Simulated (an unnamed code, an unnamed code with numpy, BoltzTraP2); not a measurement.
# SrO: polar coupling, polarons and model mobilities, part 2 of 2

Wanted: Fröhlich constants, polaron energies and a first estimate of mobilities in SrO. The cell was relaxed beforehand at this level; its volume lies 6.2 % under that of the starting entry.

unnamed code; DFT LDA, scalar-relativistic, plane waves, PAW.

So far. Step 4 (Deformation potentials): One per cent more volume, by uniform scaling, moves the gap of 2.94 eV by +1 meV. Step 5 (Linear response at Γ): The ions raise the dielectric constant from 4.01 to 13.9, as means over the axes. At Γ itself the modes leave out the LO-TO term; with it the longitudinal polar modes lie above their transverse partners.

### 6. Models fed with these numbers (continued)

Parabolic valleys; elastic rates added, polar scattering with in-scattering (Rode's ladder). Holes at 300 K, model:

```
n = N_ionised (cm^-3)  mobility (cm²/Vs)  |S| (uV/K)  conductivity (S/cm)  power factor (uW/cm K²)
              1.00e15               39.3        1047              0.00629                   0.0069
              1.00e16               39.2         849               0.0627                   0.0452
              1.00e17               38.4         651                0.615                    0.261
              1.00e18               34.9         457                 5.59                     1.17
              1.00e19               26.7         267                 42.8                     3.05
              1.00e20               18.1         110                  290                     3.51
```

Isotropic Froehlich model, one effective LO mode; binding, v, w, mass and radius near 0 K, while the mobility takes v and w at 300 K. Polarons, by row:

```
 carrier  Froehlich alpha  alpha hw (meV)  Feynman binding energy (meV)     v     w  model mass v²/w² (band masses)  radius (Å)  Hellwarth mobility at 300 K (cm²/Vs)
electron             2.33             138                           143  3.25  2.62                            1.54          15                                  16.9
    hole             2.81             166                           174  3.34  2.54                            1.74        11.2                                  11.2
```

300 K, model. Table of mobility by carriers; values in cm²/Vs:

```
carriers (cm^-3)  electron, mobility  hole, mobility
          1.0e15                52.9            39.3
          1.0e16                52.7            39.2
          1.0e17                51.4            38.4
          1.0e18                45.8            34.9
          1.0e19                35.5            26.7
          1.0e20                  26            18.1
```

Models at n = N_ionised = 1e16 cm^-3; no intervalley or optical deformation scattering. Table of electron mobility by temperature; values in cm²/Vs:

```
temperature (K)  Hellwarth polaron  acoustic  polar optical  impurity  total
            100                713     25000           7050     13000   3220
            150                102     13600            694     21200    610
            200               40.5      8850            203     30200    193
            300               16.9      4820           53.7     50100   52.7
            400               11.2      3130           26.7     72200   26.4
            500               8.82      2240           17.7     96200   17.5
            700               6.72      1350           11.3     1.5e5   11.2
```

Models at n = N_ionised = 1e16 cm^-3; no intervalley or optical deformation scattering. Table of hole mobility by temperature; values in cm²/Vs:

```
temperature (K)  Hellwarth polaron  acoustic  polar optical  impurity  total
            100                473      9230           5300     13400   2230
            150               67.5      5020            522     22000    441
            200               26.8      3260            152     31400    142
            300               11.2      1780           40.4     52500   39.2
            400               7.45      1150           20.1     75800   19.7
            500                5.9       826           13.3     1.0e5   13.1
            700               4.56       498           8.49     1.6e5   8.34
```

Formulas: α = (e²/4πε₀ħ)(1/ε∞ − 1/ε₀)√(m/2ħω) with the density-of-states mass of one valley; Feynman's variational v and w at temperature (Ōsaka), with Hellwarth's mobility on the conductivity mass; acoustic rate ∝ D² kT g(E)/C; Brooks–Herring impurities; elastic rates added at each energy, and the polar term solved with its in-scattering on Rode's ladder of energies E ± ħω; hydrogenic level 13.6 eV · m/ε₀² on the conductivity mass. The relaxation-time rows were computed again from the same inputs, since a first pass had left out the in-scattering and read low.

The models took:

| Item | Value |
| --- | --- |
| masses from | DFT LDA, scalar-relativistic, plane waves, PAW  |
| coupling from | DFT LDA, scalar-relativistic, plane waves, PAW  |
| ε∞ | 4.011  |
| ε static | 13.92  |
| LO energy | 59.17 meV, effective (Hellwarth-Biaggio B) |
| longitudinal modulus | 194.7 GPa |
| potential reference | electrostatic potential at the nuclei  |
| electron DOS mass | 0.75 m_e, one valley and band |
| electron conductivity mass | 0.671 m_e |
| electron valleys or bands | 3  |
| electron deformation potential | 2.38 eV (0.5 at least) |
| hole DOS mass | 1.09 m_e, one valley and band |
| hole conductivity mass | 0.74 m_e |
| hole valleys or bands | 1  |
| hole deformation potential | 2.82 eV (0.5 at least) |

### 7. Outcome

```json
{"electron polaron": "α = 2.33, binding 143 meV, Hellwarth mobility (polar modes) 16.9 cm²/Vs at 300 K", "hole polaron": "α = 2.81, binding 174 meV, Hellwarth mobility (polar modes) 11.2 cm²/Vs at 300 K", "electron mobility, model, 300 K, 1e17 cm⁻³": "51.4 cm²/Vs", "hole mobility, model, 300 K, 1e17 cm⁻³": "38.4 cm²/Vs", "electron hydrogenic level": "47.1 meV, effective-mass donor or acceptor, conductivity mass and static constant", "electron bohr radius": "11 Å", "hole hydrogenic level": "52 meV, effective-mass donor or acceptor, conductivity mass and static constant", "hole bohr radius": "9.96 Å", "Fröhlich estimate of the gap shift": "-304 meV, zero-point, weak-coupling estimate", "Wannier exciton binding": "297, 24.7 meV, with eps_inf and with eps_static"}
```

The relaxation-time mobilities include in-scattering, computed again from the inputs after a first pass without it. Both carriers couple with intermediate strength, and form large polarons of raised mass. The continuum model cannot tell whether a carrier traps itself on a few atoms, as holes do in many halides and oxides. Two models stand side by side: the polaron model dresses the carrier and counts polar modes alone, while the relaxation-time model keeps the bare mass and adds acoustic and impurity scattering, so their mobilities need not agree. Hellwarth's formula also reads low where kT is well under the phonon energy, by about 3kT/2ħω. For electrons at 300 K and 1e16 cm⁻³ the polar optical scattering limits the model's mobility. For holes at 300 K and 1e16 cm⁻³ the polar optical scattering limits the model's mobility. The pressure coefficient in the table follows from the strain along each axis, since pressure strains this cell unevenly. The masses differ strongly by direction, which one averaged mobility hides. These are closed-form models on parabolic, isotropic bands, good for trends. They leave out intervalley, optical deformation and piezoelectric scattering, so where polar coupling is weak the mobilities can be several times too high, for holes up to ten times. Semilocal functionals usually give gaps that are too small, and light masses that are too light along with them. Spin–orbit coupling is left out, which can shift and split bands of the heavier elements. Heavy hole masses rest on level differences of a few meV, which the changing plane-wave count disturbs at this cutoff; they can be off by a quarter. Below cubic symmetry pressure strains the axes unequally, so the pressure coefficient is built from the potentials along the axes and differs from −a/B.

Wall times in the study that this comes from, which may hold more runs than are used here (unnamed code, LDA, SrO, 4 atoms, k-mesh 9×9×4, cutoff 420 eV), all on 2 threads of Arm Neoverse V2, shared host:

| run | wall time |
| --- | --- |
| cell relaxation | 5.1 s |
| SCF and states at listed k-points, from a saved state | 8.3 s |
| DFPT phonons | 67 s |

[Launcher and loader lines and one remark on files are left out of these logs.]

[Logs are printed without paths, hosts, clocks, repeated set-up lines and the standing remarks that a program may print on its own settings, such as how far it seeks lower states.]

[Hosts, paths, dates, database ids (printed as entryN), source tags and the programs' standing remarks are cut or masked in the printed files.]
